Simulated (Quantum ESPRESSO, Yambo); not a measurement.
# CaS (Oldhamite): Bethe-Salpeter spectra with Yambo, part 2 of 2

Wanted: excitons and ε₂ of CaS (Oldhamite).

Quantum ESPRESSO 7.5 and Yambo 5.3.0; PBE and many-body steps on it, plane waves. Known limits of the many-body steps: not at the basis limit; coarse k mesh; bindings not settled in the k mesh.

So far. Step 20 (Triplet (no exchange term)): The lowest triplet lies at 4.826 eV; without spin-orbit coupling triplets are dark, so no spectrum is read. Step 21 (Empty states on the mesh, 12×12×12 mesh, 18 bands): On this mesh the gap is 2.353 eV.

The database entry behind the starting cell differs from later determinations by our own check (0.1 to 0.3 % short, probably kX units), so it need not match the best structure at ambient conditions.

**23. k mesh (12×12×12)**

This step: Bethe-Salpeter equation on PBE with a scissors shift, plane waves, norm-conserving pseudopotentials.

File bse15.in:

```
optics
bss
bse
em1s
dipoles
rim_cut
RandQpts= 1000000
RandGvec= 1 RL
Chimod= "HARTREE"
BSKmod= "SEX"
BSEmod= "resonant"
BSSmod= "d"
BSENGexx= 20 Ry
BSENGBlk= 4 Ry
% BSEQptR
 1 | 1 |
%
% BSEBands
 6 | 9 |
%
% BEnRange
 0 | 7 | eV
%
% BDmRange
 0.1 | 0.1 | eV
%
BEnSteps= 141
% BLongDir
 1 | 0 | 0 |
%
% BndsRnXs
 2 | 18 |
%
NGsBlkXs= 4 Ry
% LongDrXs
 1 | 1 | 1 |
%
% KfnQP_E
 1.979 | 1.0 | 1.0 |
%
WRbsWF
FFTGvecs= 30 Ry
```

Run with:

```sh
$ OMP_NUM_THREADS=1 mpirun -n 4 yambo -F bse15.in -J bse15 -C bse15 > bse15.log
```

Numbers from this step:

```
transitions in the window                                      : 5184
direct gap of the transition levels                            : 5.141 eV
lowest state                                                   : 4.874 eV
first strong exciton (over a fiftieth of the strongest listed) : 4.887 eV
binding of the lowest state below the direct gap               : 0.2673 eV
Coulomb term of one mesh cell                                  : 0.2072 eV
```

The binding is 1.3 times the screened Coulomb term of one mesh cell (0.21 eV), so it is not shown settled.

The lowest state lies at 4.874 eV, 0.267 eV under the direct gap.

The window of bands is narrower than in the first exciton run, so this row is not like for like with it.

The program warns that the window of bands cuts a degenerate level, which breaks the symmetry of states and spectrum.

**24. Triplet (no exchange term)**

bse16.in, as its differences from bse15.in of step 23:

```diff
@@ -12,3 +12,3 @@
 BSSmod= "d"
-BSENGexx= 20 Ry
+BSENGexx= 1 RL
 BSENGBlk= 4 Ry
```

Run with:

```sh
$ OMP_NUM_THREADS=1 mpirun -n 4 yambo -F bse16.in -J bse16,bse15_W -C bse16 > bse16.log
```

The lowest triplet lies at 4.842 eV; without spin-orbit coupling triplets are dark, so no spectrum is read.

The program warns that the window of bands cuts a degenerate level, which breaks the symmetry of states and spectrum.

**25. Spectrum in a wider window**

File bse17.in:

```
optics
bss
bse
em1s
dipoles
rim_cut
RandQpts= 1000000
RandGvec= 1 RL
Chimod= "HARTREE"
BSKmod= "SEX"
BSEmod= "resonant"
BSSmod= "h"
BSENGexx= 20 Ry
BSENGBlk= 4 Ry
% BSEQptR
 1 | 1 |
%
% BSEBands
 6 | 12 |
%
% BEnRange
 0 | 10 | eV
%
% BDmRange
 0.1 | 0.1 | eV
%
BEnSteps= 101
% BLongDir
 1 | 0 | 0 |
%
% BndsRnXs
 2 | 18 |
%
NGsBlkXs= 4 Ry
% LongDrXs
 1 | 1 | 1 |
%
% KfnQP_E
 1.979 | 1.0 | 1.0 |
%
BSHayTrs= -0.02
FFTGvecs= 30 Ry
```

Run with:

```sh
$ OMP_NUM_THREADS=1 mpirun -n 4 yambo -F bse17.in -J bse17,bse15_W -C bse17 > bse17.log
```

Numbers from this step:

```
transitions in the window           : 20736
direct gap of the transition levels : 5.141 eV
```

The program warns that the window of bands cuts a degenerate level, which breaks the symmetry of states and spectrum.

**26. The runs together**

| run | mesh | transitions | broadening (eV) | direct gap (eV) | lowest state (eV) | binding (eV) | mesh cell's term (eV) | tallest peak (eV) | height |
| --- | --- | --- | --- | --- | --- | --- | --- | --- | --- |
| excitons | 4×4×4 | 768 | 0.1 | 5.141 | 4.605 | 0.537 | 0.575 | 6.20 | 15.9 |
| triplet (no exchange term) | 4×4×4 | 768 | 0.1 | 5.141 | 4.556 | 0.585 | 0.575 | - | - |
| k mesh (6×6×6) | 6×6×6 | 2592 | 0.1 | 5.141 | 4.737 | 0.405 | 0.410 | 5.45 | 12.2 |
| triplet (no exchange term) | 6×6×6 | 2592 | 0.1 | 5.141 | 4.701 | 0.440 | 0.410 | - | - |
| k mesh (8×8×8) | 8×8×8 | 3072 | 0.1 | 5.141 | 4.813 | 0.329 | 0.310 | 5.30 | 9.16 |
| triplet (no exchange term) | 8×8×8 | 3072 | 0.1 | 5.141 | 4.781 | 0.360 | 0.310 | - | - |
| k mesh (10×10×10) | 10×10×10 | 3000 | 0.1 | 5.141 | 4.855 | 0.287 | 0.249 | 4.90 | 7.12 |
| triplet (no exchange term) | 10×10×10 | 3000 | 0.1 | 5.141 | 4.826 | 0.315 | 0.249 | - | - |
| k mesh (12×12×12) | 12×12×12 | 5184 | 0.1 | 5.141 | 4.874 | 0.267 | 0.207 | 4.90 | 8.03 |
| triplet (no exchange term) | 12×12×12 | 5184 | 0.1 | 5.141 | 4.842 | 0.299 | 0.207 | - | - |
| spectrum in a wider window | 12×12×12 | 20736 | 0.1 | 5.141 | - | - | - | 4.90 | 9.46 |

**27. What came out**

| Quantity | Value |
| --- | --- |
| excitons | lowest state 4.605 eV (not settled in the k mesh) |
| triplet (no exchange term) | lowest state 4.556 eV (not settled in the k mesh) |
| k mesh (6×6×6) | lowest state 4.737 eV (not settled in the k mesh) |
| triplet (no exchange term) | lowest state 4.701 eV (not settled in the k mesh) |
| k mesh (8×8×8) | lowest state 4.813 eV (not settled in the k mesh) |
| triplet (no exchange term) | lowest state 4.781 eV (not settled in the k mesh) |
| k mesh (10×10×10) | lowest state 4.855 eV (not settled in the k mesh) |
| triplet (no exchange term) | lowest state 4.826 eV (not settled in the k mesh) |
| k mesh (12×12×12) | lowest state 4.874 eV (not settled in the k mesh) |
| triplet (no exchange term) | lowest state 4.842 eV (not settled in the k mesh) |

On the 4×4×4 mesh the lowest exciton lies at 4.605 eV, 0.537 eV below the direct gap; one cell of the mesh carries a screened Coulomb term of 0.58 eV, so this binding is not shown settled. That state is dark or weak; the first strong one lies at 4.622 eV. Bindings below are those of the lowest state. Between the two densest meshes the binding falls by 0.47 of the fall in the mesh cell's term (the screened Coulomb energy of a charge repeated on the supercell that the mesh stands for). The binding is still 1.3 times that term, so the mesh does not resolve the exciton and no limit can be drawn. Triplet (no exchange term), against «excitons (4×4×4)»: the lowest state moves by −0.048 eV (keys changed: BSENGexx). Triplets are dark. k mesh (6×6×6), against «excitons (4×4×4)»: the lowest state moves by +0.132 eV. Triplet (no exchange term), against «k mesh (6×6×6)»: the lowest state moves by −0.036 eV (keys changed: BSENGexx). Triplets are dark. k mesh (8×8×8), against «k mesh (6×6×6)»: the lowest state moves by +0.076 eV (keys changed: BSEBands, the mesh and the band window). Triplet (no exchange term), against «k mesh (8×8×8)»: the lowest state moves by −0.031 eV (keys changed: BSENGexx). Triplets are dark. k mesh (10×10×10), against «k mesh (8×8×8)»: the lowest state moves by +0.042 eV (keys changed: BSEBands, the mesh and the band window). Triplet (no exchange term), against «k mesh (10×10×10)»: the lowest state moves by −0.029 eV (keys changed: BSENGexx). Triplets are dark. k mesh (12×12×12), against «k mesh (10×10×10)»: the lowest state moves by +0.019 eV. Triplet (no exchange term), against «k mesh (12×12×12)»: the lowest state moves by −0.032 eV (keys changed: BSENGexx). Triplets are dark. A rigid shift treats all transitions alike. In the G0W0 table the openings from the upper filled bands to the empty bands at the same k run from +1.98 to +3.09 eV (median +2.41), where the shift is +1.98 eV, so peaks stand off by such differences. Lines within a few meV of each other can be one level split by numerical noise, or distinct levels. Screening is static and electronic alone, and only transitions inside the band window count. The 4×4×4 mesh is coarse for this cell, which bears on the long-range parts of exchange and screening.

[Paths, hosts, dates, memory and timing lines, banners, echoed tables and standing remarks are left out of the program output.]

[Logs are printed without paths, hosts, clocks, repeated set-up lines and the standing remarks that a program may print on its own settings, such as how far it seeks lower states.]

[Runs of the session that timed out or met a known fault of the program may be left out.]

[Hosts, paths, dates, database ids (printed as entryN), source tags and the programs' standing remarks are cut or masked in the printed files.]
